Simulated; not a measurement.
## Y2Fe17: which magnetic order is lowest

Does Y2Fe17 prefer parallel or opposed moments?

Calculated with an electronic-structure code; PBEsol; plane-wave spin-polarised DFT, collinear, default PAW files, self-consistent single point.

**1. The structure**

The structure is trigonal, space group R-3m (No. 166). Conventional cell: a = 8.549 Å, b = 8.549 Å, c = 12.328 Å, α = 90.00°, β = 90.00°, γ = 120.00°. Y has 19 Fe at 3.00 to 3.26 Å nearest. Fe has 10 Fe at 2.43 to 2.62 Å and 2 Y at 3.26 Å nearest. Nearest to Fe lie 10 Fe at 2.43 to 2.78 Å and 2 Y at 3.04 Å. Fe has 9 Fe at 2.47 to 2.66 Å and 3 Y at 3.08 to 3.26 Å nearest. Nearest to Fe lie 13 Fe at 2.38 to 2.78 Å and 1 Y at 3.00 Å. Farther neighbours are not listed.

**2. Order 1, typed as ferro +++++++++++++++++**

The first start has every moment pointing the same way.

Input file input.yaml:

```yaml
crystal:
  lattice:
    - [4.2747320841, 2.4680177195, 4.1092220951]
    - [-4.2747320841, 2.4680177195, 4.1092220951]
    - [0.0, -4.936035439, 4.1092220951]
  atoms:
    - { symbol: "Y", position: [0.66035347, 0.66035347, 0.66035347] }
    - { symbol: "Y", position: [0.33964653, 0.33964653, 0.33964653] }
    - { symbol: Fe, position: [0.0, 0.5, 0.0], spin: 2.8 }
    - { symbol: Fe, position: [0.0, 0.0, 0.5], spin: 2.8 }
    - { symbol: Fe, position: [0.5, 0.0, 0.0], spin: 2.8 }
    - { symbol: Fe, position: [0.29333215, 0.0, 0.70666785], spin: 2.8 }
    - { symbol: Fe, position: [0.70666784, 0.29333215, 0.0], spin: 2.8 }
    - { symbol: Fe, position: [0.0, 0.70666785, 0.29333215], spin: 2.8 }
    - { symbol: Fe, position: [0.29333215, 0.70666785, 0.0], spin: 2.8 }
    - { symbol: Fe, position: [0.0, 0.29333215, 0.70666785], spin: 2.8 }
    - { symbol: Fe, position: [0.70666784, 0.0, 0.29333215], spin: 2.8 }
    - { symbol: Fe, position: [0.34451995, 0.84585262, 0.34451995], spin: 2.8 }
    - { symbol: Fe, position: [0.34451995, 0.34451995, 0.84585262], spin: 2.8 }
    - { symbol: Fe, position: [0.84585262, 0.34451995, 0.34451995], spin: 2.8 }
    - { symbol: Fe, position: [0.65548004, 0.15414738, 0.65548005], spin: 2.8 }
    - { symbol: Fe, position: [0.65548004, 0.65548005, 0.15414738], spin: 2.8 }
    - { symbol: Fe, position: [0.15414738, 0.65548004, 0.65548005], spin: 2.8 }
    - { symbol: Fe, position: [0.90348767, 0.90348767, 0.90348767], spin: 2.8 }
    - { symbol: Fe, position: [0.09651233, 0.09651233, 0.09651233], spin: 2.8 }
magnetization:
  spin_polarized: true
kpoints:
  mp_grid: { grid: [8, 8, 8] }
hamiltonian:
  xc: pbesol
scf:
  occupations: { method: fermi_dirac, width: 0.05 }
checkpoint:
  write: ground.run
  compress: false
  write_wavefunctions: false
  write_every: 100000
```

Command:

```
> dft run input.yaml --threads 32 --pin off --max-ram 92160MiB --backend cuda --events-out ev --progress --plain --runs-dir out --max-vram 78GiB
```

Numbers of over 12 decimals in the logs are rounded to 6 here.

What it wrote:

```text
Engine: dft, aarch64-unknown-linux-gnu
Pseudopotentials: kind: paw
Pseudopotential: Y, paw, valence charge 11, recommended cutoff 420 eV (normal), Y.paw
Pseudopotential: Fe, paw, valence charge 16, recommended cutoff 420 eV (normal), Fe.paw
Functional definition: PBEsol
  exchange = pbesol_x
  correlation = pbesol_c
concurrent solve slots: 26 of 32 are kept, ahead of what memory takes: no pass of the eigensolver takes more rounds on 26
device memory: the entry about to start is reckoned to put 27.4 GiB on a device that reports 164.4 GiB free (of which the cap on the GPU budget leaves the run 78.0 GiB)
GPU FFT provider: cuFFT
GPU libraries: cuBLAS 13.8.1, cuFFT 12.4.0, cuSOLVER 12.3.2
GPU matrix products: emulated (plane waves: as basis.precision tells), large ones in fixed point in workspaces of 1.00 GiB
Crystal: 19 atoms, lattice volume = 260.117 Å³
Basis set: ecut = 420 eV, 5083 PW (Γ)
Bands: 205, of which v1, the nominal top of the filled ones, is band 147 counted from 1 (146 counted from 0)
Symmetry: 12 space group operations
Space group: R-3m (ITA 166), of the structure as read, at distance tolerance 6.4e-5 Å
Magnetic group: BNS 166.97 (UNI 1327), of the structure as read, at distance tolerance 6.4e-5 Å
k-points: 65 of 512
Non-local potential: Y, projectors of the file, l = 0: 3, l = 1: 2, l = 2: 2, l = 3: 1
Non-local potential: Fe, projectors of the file, l = 0: 3, l = 1: 2, l = 2: 3, l = 3: 1
PAW form: soft (Blöchl's): semilocal exchange-correlation on the pseudo side does not see the compensation charge
PAW frozen core: Y, regenerated for the run's functional, and the local potential with it (the file was generated under x = pbe(κ = 0.804, μ = 0.219515), c = pbe(β = 0.066725))
PAW frozen core: Fe, regenerated for the run's functional, and the local potential with it (the file was generated under x = pbe(κ = 0.804, μ = 0.219515), c = pbe(β = 0.066725))
PAW one-centre angular grid: Y, 590 points (default); XC on 64 Gauss nodes
PAW one-centre angular grid: Fe, 590 points (default); XC on 64 Gauss nodes
Initial density: superposition of atomic densities (chi_scale 0.1, normalization cell, long waves kept (reshape's long-wave potential 0.02 eV rms))
Starting moments: Σ|m| = 47.6 μB on 17 of 19 sites
Initial wavefunctions: pseudopotential atomic-orbital guess
GPU buffer pool allocated for 91125 grid points (all kernels)
GPU transforms: local potential and band sums: pruned to the plane-wave sphere, on 45×45×45
Functional: x = pbesol(κ = 0.804, μ = 0.123457), c = pbesol(β = 0.046)
SCF iter   1: F=—  HF=-83230.467385 eV  |F-HF|=—  |Δ(HF+E_count)|=         —  Δρ=1.47e-1 (↑1.47e-1 ↓4.85e-2)  dr2=5.04e1  dr2_m=1.35e1  M=31.019 μB ∫|m|=32.787 μB  β_m=0.30  ethr=3.10e-3  ⟨swp⟩=4.1  Hψ=77762  notcnv=0  defer=1656
Mixer restart at iter 1: flushing history
preconditioner: auto → Kerker (q_TF=auto, 2.785 Å⁻¹)  [metal: Δε(μ)=0.001 eV  Ē_g=7.964 eV  σ=0.050 eV  W_gap=0.01  n_scr=92 (ndim 8)  ℏωp=28.6 eV  f_vac=0.000  D(μ)=27.60/eV (n_scr^D=376)]
spin=Collinear: Kerker preconditioning applied to the charge; magnetization (m = ρ↑ − ρ↓) channel mixes plain (no charge-response kernel on spin).
SCF iter   2: F=—  HF=-83212.002664 eV  |F-HF|=—  |Δ(HF+E_count)|=    1.85e1  Δρ=3.32e-2 (↑2.20e-2 ↓3.32e-2)  dr2=3.57e0  dr2_m=1.11e0  M=38.156 μB ∫|m|=40.382 μB  β_m=0.32  ethr=3.10e-3  ⟨swp⟩=3.3  Hψ=50901  notcnv=0  defer=3625
SCF iter   3: F=—  HF=-83213.848785 eV  |F-HF|=—  |Δ(HF+E_count)|=    1.85e0  Δρ=2.03e-2 (↑1.77e-2 ↓2.03e-2)  dr2=9.57e-1  dr2_m=7.27e-1  M=39.372 μB ∫|m|=41.910 μB  β_m=0.63  ethr=1.21e-3  ⟨swp⟩=2.0  Hψ=32029  notcnv=0  defer=3622
SCF iter   4: F=—  HF=-83218.614213 eV  |F-HF|=—  |Δ(HF+E_count)|=    4.77e0  Δρ=2.35e-2 (↑2.35e-2 ↓6.94e-3)  dr2=1.58e0  dr2_m=4.37e-1  M=39.774 μB ∫|m|=42.781 μB  β_m=0.82  ethr=3.25e-4  ⟨swp⟩=2.8  Hψ=42118  notcnv=0  defer=3621
SCF iter   5: F=—  HF=-83219.896893 eV  |F-HF|=—  |Δ(HF+E_count)|=    1.28e0  Δρ=1.01e-2 (↑1.01e-2 ↓4.67e-3)  dr2=4.14e-1  dr2_m=6.39e-2  M=38.942 μB ∫|m|=42.311 μB  β_m=0.70  ethr=3.25e-4  ⟨swp⟩=3.0  Hψ=47148  notcnv=0  defer=3627
SCF iter   6: F=—  HF=-83219.903652 eV  |F-HF|=—  |Δ(HF+E_count)|=   6.76e-3  Δρ=4.18e-3 (↑4.18e-3 ↓3.36e-3)  dr2=9.08e-2  dr2_m=2.59e-2  M=38.943 μB ∫|m|=42.419 μB  β_m=0.72  ethr=1.41e-4  ⟨swp⟩=2.5  Hψ=47865  notcnv=0  defer=3774
SCF iter   7: F=—  HF=-83219.889160 eV  |F-HF|=—  |Δ(HF+E_count)|=   1.45e-2  Δρ=2.55e-3 (↑2.55e-3 ↓1.05e-3)  dr2=1.53e-2  dr2_m=6.85e-3  M=38.939 μB ∫|m|=42.551 μB  β_m=0.80  ethr=3.09e-5  ⟨swp⟩=2.6  Hψ=37978  notcnv=0  defer=3774
SCF iter   8: F=—  HF=-83219.885613 eV  |F-HF|=—  |Δ(HF+E_count)|=   3.55e-3  Δρ=9.19e-4 (↑4.46e-4 ↓9.19e-4)  dr2=1.88e-3  dr2_m=6.27e-4  M=38.862 μB ∫|m|=42.512 μB  β_m=0.72  ethr=5.21e-6  ⟨swp⟩=2.0  Hψ=36985  notcnv=0  defer=3774
SCF iter   9: F=—  HF=-83219.885603 eV  |F-HF|=—  |Δ(HF+E_count)|=   1.05e-5  Δρ=4.89e-4 (↑3.56e-4 ↓4.89e-4)  dr2=4.88e-4  dr2_m=3.09e-4  M=38.897 μB ∫|m|=42.564 μB  β_m=0.86  ethr=6.40e-7  ⟨swp⟩=2.0  Hψ=34977  notcnv=0  defer=3774
SCF iter  10: F=—  HF=-83219.885662 eV  |F-HF|=—  |Δ(HF+E_count)|=   5.91e-5  Δρ=2.43e-4 (↑2.43e-4 ↓2.34e-4)  dr2=3.64e-4  dr2_m=4.32e-5  M=38.895 μB ∫|m|=42.575 μB  β_m=0.85  ethr=1.66e-7  ⟨swp⟩=2.0  Hψ=44880  notcnv=0  defer=3774
SCF iter  11: F=—  HF=-83219.885743 eV  |F-HF|=—  |Δ(HF+E_count)|=   8.12e-5  Δρ=2.87e-4 (↑2.87e-4 ↓8.47e-5)  dr2=3.38e-4  dr2_m=2.88e-5  M=38.896 μB ∫|m|=42.579 μB  β_m=0.85  ethr=1.24e-7  ⟨swp⟩=2.0  Hψ=35866  notcnv=0  defer=3774
SCF iter  12: F=—  HF=-83219.885732 eV  |F-HF|=—  |Δ(HF+E_count)|=   1.14e-5  Δρ=6.80e-5 (↑5.57e-5 ↓6.80e-5)  dr2=2.29e-5  dr2_m=3.06e-6  M=38.911 μB ∫|m|=42.590 μB  β_m=0.90  ethr=1.15e-7  ⟨swp⟩=2.0  Hψ=35341  notcnv=0  defer=3774
SCF iter  13: F=—  HF=-83219.885752 eV  |F-HF|=—  |Δ(HF+E_count)|=   2.00e-5  Δρ=4.46e-5 (↑4.46e-5 ↓3.45e-5)  dr2=1.01e-5  dr2_m=1.25e-6  M=38.910 μB ∫|m|=42.590 μB  β_m=0.95  ethr=7.80e-9  ⟨swp⟩=2.0  Hψ=35748  notcnv=0  defer=3774
SCF iter  14: F=—  HF=-83219.885752 eV  |F-HF|=—  |Δ(HF+E_count)|=   2.68e-7  Δρ=1.99e-5 (↑1.99e-5 ↓1.40e-5)  dr2=2.14e-6  dr2_m=4.62e-8  M=38.909 μB ∫|m|=42.590 μB  β_m=0.73  ethr=3.42e-9  ⟨swp⟩=2.0  Hψ=44750  notcnv=0  defer=3774
SCF iter  15: F=—  HF=-83219.885752 eV  |F-HF|=—  |Δ(HF+E_count)|=   2.24e-7  Δρ=6.23e-6 (↑6.09e-6 ↓6.23e-6)  dr2=2.23e-7  dr2_m=3.17e-8  M=38.909 μB ∫|m|=42.589 μB  β_m=0.75  ethr=7.29e-10  ⟨swp⟩=2.1  Hψ=35797  notcnv=0  defer=3774
SCF iter  16: F=—  HF=-83219.885752 eV  |F-HF|=—  |Δ(HF+E_count)|=   2.73e-8  Δρ=2.91e-6 (↑2.91e-6 ↓2.69e-6)  dr2=6.46e-8  dr2_m=1.90e-9  M=38.909 μB ∫|m|=42.589 μB  β_m=0.88  ethr=7.58e-11  ⟨swp⟩=2.0  Hψ=41601  notcnv=0  defer=3774
SCF iter  17: F=—  HF=-83219.885752 eV  |F-HF|=—  |Δ(HF+E_count)|=   1.97e-8  Δρ=2.66e-6 (↑2.66e-6 ↓1.66e-6)  dr2=4.31e-8  dr2_m=1.52e-9  M=38.909 μB ∫|m|=42.589 μB  β_m=0.81  ethr=2.20e-11  ⟨swp⟩=2.0  Hψ=34009  notcnv=0  defer=3774
SCF iter  18: F=—  HF=-83219.885752 eV  |F-HF|=—  |Δ(HF+E_count)|=   5.20e-9  Δρ=4.00e-6 (↑2.92e-6 ↓4.00e-6)  dr2=1.25e-7  dr2_m=4.27e-9  M=38.909 μB ∫|m|=42.589 μB  β_m=0.89  ethr=1.46e-11  ⟨swp⟩=2.0  Hψ=36872  notcnv=0  defer=3774
SCF iter  19: F=-83219.885752 eV  HF=-83219.885752 eV  |F-HF|=7.73e-9  |Δ(HF+E_count)|=   6.43e-9  Δρ=1.10e-6 (↑1.10e-6 ↓8.05e-7)  dr2=8.75e-9  dr2_m=2.24e-10  M=38.909 μB ∫|m|=42.589 μB  ethr=1.46e-11  ⟨swp⟩=1.0  Hψ=53820  notcnv=0
SCF 1 converged in 19 iterations: F = -83219.885752 eV  dr2 = 8.75e-9
  greatest PAW one-centre occupation: 1.002 electrons in one spin orbital (limit 2), on the Fe atom at site 18 (counted from 0), in its partial waves of l = 1
SCF converged after 19 iterations
Magnetization: 38.9086 μB (166.4543 up, 127.5457 down)
Absolute magnetization: 42.5908 μB (∫|ρ↑−ρ↓|, with the PAW one-centre terms)
Spin contamination: 1.1446 ħ² per cell (⟨S²⟩ above its minimum at these occupations)
Per-site moments (μB) at R_I (Å): [(-0.223622, 1.236377), (-0.223622, 1.236377), (2.107756, 1.000383), (2.107756, 1.000383), (2.107756, 1.000383), (2.422849, 1.000383), (2.422849, 1.000383), (2.422849, 1.000383), (2.422849, 1.000383), (2.422849, 1.000383), (2.422849, 1.000383), (2.359975, 1.018422), (2.359975, 1.018422), (2.359975, 1.018422), (2.359975, 1.018422), (2.359975, 1.018422), (2.359975, 1.018422), (2.627440, 0.981562), (2.627440, 0.981562)]
Free energy (F): -83219.885752 eV
Harris-Foulkes:  -83219.885752 eV  (|F-HF|=7.73e-9)
Internal energy: -83219.727308 eV  (E = F + TS)
E sigma→0 (E₀):  -83219.806530 eV
Entropy (-TS):   -0.158444 eV (-8.339 meV/atom)
Fermi energy:    15.818814 eV
--- Per-component energies (eV) ---
  E_band       = -4389.557486
  E_kinetic    = 6553.699874
  E_local      = -43771.613817  (includes V_loc(G=0)·N_el)
  E_nonlocal   = 3856.464764
  E_hartree    = 18557.626128
  E_xc         = -2325.631278
  E_vxc        = -2958.852978  (∫ρ·V_xc dr)
  E_paw        = -28251.448716  (= ΣΔE_a)
  E_vpaw       = -5184.541166  (= ΣTr[D̂ρ^β])
  E_aug_tail   = 0.014079  (compensation charges beyond the density's cutoff)
  E_ewald      = -37842.182315
  E_core_change = 3.343974  (= ΣΔE_core)
  E_smearing   = -0.158444  (= −TS)
  E_closure    = -0.000000  (closes the sum)
  Σ components = -83219.885752   (vs F -83219.885752, Δ=0.00e0)
```

Wall time 13 s (1 × NVIDIA GB200 with 32 threads of Arm Neoverse V2, shared host); peak memory 1.2 GiB; 3.5 min of CPU time.

The column dr2 measures how far the density is from self-consistency, as an energy; F and HF (Harris–Foulkes) agree once it is small.

Site moment by atom:

| atom | site moment (μB) |
| --- | --- |
| Y1 | -0.22 |
| Y2 | -0.22 |
| Fe3 | 2.11 |
| Fe4 | 2.11 |
| Fe5 | 2.11 |
| Fe6 | 2.42 |
| Fe7 | 2.42 |
| Fe8 | 2.42 |
| Fe9 | 2.42 |
| Fe10 | 2.42 |
| Fe11 | 2.42 |
| Fe12 | 2.36 |
| Fe13 | 2.36 |
| Fe14 | 2.36 |
| Fe15 | 2.36 |
| Fe16 | 2.36 |
| Fe17 | 2.36 |
| Fe18 | 2.63 |
| Fe19 | 2.63 |

The run ends ferromagnetic, with moments up to 2.63 μB.

**3. Order 2, typed as ferri +++−+−−−−+−−+−−−+**

Now an order with opposed moments, at the same cutoff and smearing.

Input file input.yaml:

```yaml
crystal:
  lattice:
    - [4.2747320841, 2.4680177195, 4.1092220951]
    - [-4.2747320841, 2.4680177195, 4.1092220951]
    - [0.0, -4.936035439, 4.1092220951]
  atoms:
    - { symbol: "Y", position: [0.66035347, 0.66035347, 0.66035347] }
    - { symbol: "Y", position: [0.33964653, 0.33964653, 0.33964653] }
    - { symbol: Fe, position: [0.0, 0.5, 0.0], spin: 2.8 }
    - { symbol: Fe, position: [0.0, 0.0, 0.5], spin: 2.8 }
    - { symbol: Fe, position: [0.5, 0.0, 0.0], spin: 2.8 }
    - { symbol: Fe, position: [0.29333215, 0.0, 0.70666785], spin: -2.8 }
    - { symbol: Fe, position: [0.70666784, 0.29333215, 0.0], spin: 2.8 }
    - { symbol: Fe, position: [0.0, 0.70666785, 0.29333215], spin: -2.8 }
    - { symbol: Fe, position: [0.29333215, 0.70666785, 0.0], spin: -2.8 }
    - { symbol: Fe, position: [0.0, 0.29333215, 0.70666785], spin: -2.8 }
    - { symbol: Fe, position: [0.70666784, 0.0, 0.29333215], spin: -2.8 }
    - { symbol: Fe, position: [0.34451995, 0.84585262, 0.34451995], spin: 2.8 }
    - { symbol: Fe, position: [0.34451995, 0.34451995, 0.84585262], spin: -2.8 }
    - { symbol: Fe, position: [0.84585262, 0.34451995, 0.34451995], spin: -2.8 }
    - { symbol: Fe, position: [0.65548004, 0.15414738, 0.65548005], spin: 2.8 }
    - { symbol: Fe, position: [0.65548004, 0.65548005, 0.15414738], spin: -2.8 }
    - { symbol: Fe, position: [0.15414738, 0.65548004, 0.65548005], spin: -2.8 }
    - { symbol: Fe, position: [0.90348767, 0.90348767, 0.90348767], spin: -2.8 }
    - { symbol: Fe, position: [0.09651233, 0.09651233, 0.09651233], spin: 2.8 }
magnetization:
  spin_polarized: true
kpoints:
  mp_grid: { grid: [8, 8, 8] }
hamiltonian:
  xc: pbesol
scf:
  occupations: { method: fermi_dirac, width: 0.05 }
checkpoint:
  write: ground.run
  compress: false
  write_wavefunctions: false
  write_every: 100000
```

What it wrote:

```text
[...]
Crystal: 19 atoms, lattice volume = 260.117 Å³
Basis set: ecut = 420 eV, 5083 PW (Γ)
Bands: 205, of which v1, the nominal top of the filled ones, is band 147 counted from 1 (146 counted from 0)
Symmetry: 1 space group operations
[...]
k-points: 260 of 512 (time reversal used)
[...]
Starting moments: Σ|m| = 47.6 μB on 17 of 19 sites
[...]
SCF iter   1: F=—  HF=-83232.324488 eV  |F-HF|=—  |Δ(HF+E_count)|=         —  Δρ=1.31e-1 (↑1.19e-1 ↓1.31e-1)  dr2=5.52e1  dr2_m=2.10e1  M=-5.224 μB ∫|m|=30.111 μB  β_m=0.30  ethr=3.10e-3  ⟨swp⟩=4.0  Hψ=318029  notcnv=0  defer=7631
[...]
SCF iter   2: F=—  HF=-83211.596088 eV  |F-HF|=—  |Δ(HF+E_count)|=    2.07e1  Δρ=4.19e-2 (↑4.19e-2 ↓4.14e-2)  dr2=4.65e0  dr2_m=3.08e0  M=-6.372 μB ∫|m|=35.200 μB  β_m=0.36  ethr=3.10e-3  ⟨swp⟩=3.5  Hψ=210582  notcnv=0  defer=16026
[...]
SCF iter   7: F=—  HF=-83217.997955 eV  |F-HF|=—  |Δ(HF+E_count)|=         —  Δρ=1.83e-2 (↑1.83e-2 ↓1.57e-2)  dr2=2.04e-1  dr2_m=6.42e-1  M=-8.813 μB ∫|m|=32.136 μB  β_m=0.84  ethr=4.04e-5  ⟨swp⟩=2.0  Hψ=162622  notcnv=0  defer=15631
[...]
SCF iter  12: F=—  HF=-83218.034969 eV  |F-HF|=—  |Δ(HF+E_count)|=   1.43e-3  Δρ=2.47e-3 (↑2.47e-3 ↓2.34e-3)  dr2=4.32e-3  dr2_m=1.23e-2  M=-10.461 μB ∫|m|=33.400 μB  β_m=0.81  ethr=1.52e-6  ⟨swp⟩=2.0  Hψ=195801  notcnv=0  defer=15746
[...]
SCF iter  55: F=—  HF=-83218.061513 eV  |F-HF|=—  |Δ(HF+E_count)|=   2.11e-9  Δρ=1.73e-6 (↑1.73e-6 ↓1.48e-6)  dr2=2.19e-8  dr2_m=1.23e-9  M=-12.143 μB ∫|m|=33.565 μB  β_m=0.86  ethr=2.77e-12  ⟨swp⟩=2.0  Hψ=181853  notcnv=0  defer=15789
[...]
SCF iter  57: F=-83218.061513 eV  HF=-83218.061513 eV  |F-HF|=4.47e-9  |Δ(HF+E_count)|=   4.61e-9  Δρ=6.99e-7 (↑5.73e-7 ↓6.99e-7)  dr2=4.59e-9  dr2_m=2.06e-10  M=-12.143 μB ∫|m|=33.565 μB  ethr=2.77e-12  ⟨swp⟩=1.0  Hψ=239084  notcnv=0
SCF 1 converged in 57 iterations: F = -83218.061513 eV  dr2 = 4.59e-9
[...]
some or all of what a close reads of its open shells is tried by no SCF: some or all of their fillings by name were not asked, since the model of its bands would take too long in so large a cell. Whether a lower state lies along it is not known (a run that goes on reads the state that it goes on from)
SCF converged after 57 iterations
Magnetization: -12.1426 μB (140.9287 up, 153.0713 down)
Absolute magnetization: 33.5659 μB (∫|ρ↑−ρ↓|, with the PAW one-centre terms)
[...]
Per-site moments (μB) at R_I (Å): [(0.082722, 1.236377), (0.068146, 1.236377), (1.448835, 1.000383), (-1.438392, 1.000383), (-1.009659, 1.000383), (-1.978259, 1.000383), (1.679198, 1.000383), (-2.102217, 1.000383), (-1.940058, 1.000383), (-2.061616, 1.000383), (-1.867598, 1.000383), (2.244447, 1.018422), (-1.875599, 1.018422), (-1.715422, 1.018422), (2.207777, 1.018422), (-2.008915, 1.01842214183 [...]
Free energy (F): -83218.061513 eV
[...]
Internal energy: -83217.815002 eV  (E = F + TS)
E sigma→0 (E₀):  -83217.938257 eV
Entropy (-TS):   -0.246511 eV (-12.974 meV/atom)
Fermi energy:    15.904297 eV
[...]
```

Run time: 2.7 min. Hardware: 1 × NVIDIA GB200 with 32 threads; peak memory 2.6 GiB; 63 min of CPU time.

Site moment by atom:

| atom | site moment (μB) |
| --- | --- |
| Y1 | 0.08 |
| Y2 | 0.07 |
| Fe3 | 1.45 |
| Fe4 | -1.44 |
| Fe5 | -1.01 |
| Fe6 | -1.98 |
| Fe7 | 1.68 |
| Fe8 | -2.10 |
| Fe9 | -1.94 |
| Fe10 | -2.06 |
| Fe11 | -1.87 |
| Fe12 | 2.24 |
| Fe13 | -1.88 |
| Fe14 | -1.72 |
| Fe15 | 2.21 |
| Fe16 | -2.01 |
| Fe17 | -1.84 |
| Fe18 | -2.41 |
| Fe19 | 2.00 |

The run ends ferrimagnetic, with moments up to 2.41 μB; some typed moments turned over, 96.0 meV an atom above the first run in free energy.

(Part 1 of 2 ends here.)

[Logs and program files are shortened in this print: banners, set-up blocks, solver, clock and traceback lines can be left out without a mark of their own.]

[Logs are printed without paths, hosts, clocks, repeated set-up lines and the standing remarks that a program may print on its own settings, such as how far it seeks lower states.]

[Hosts, paths, dates, database ids (printed as entryN), source tags and the programs' standing remarks are cut or masked in the printed files.]

[Where a cell is said to come from a database of computed structures, the database is the Materials Project.]
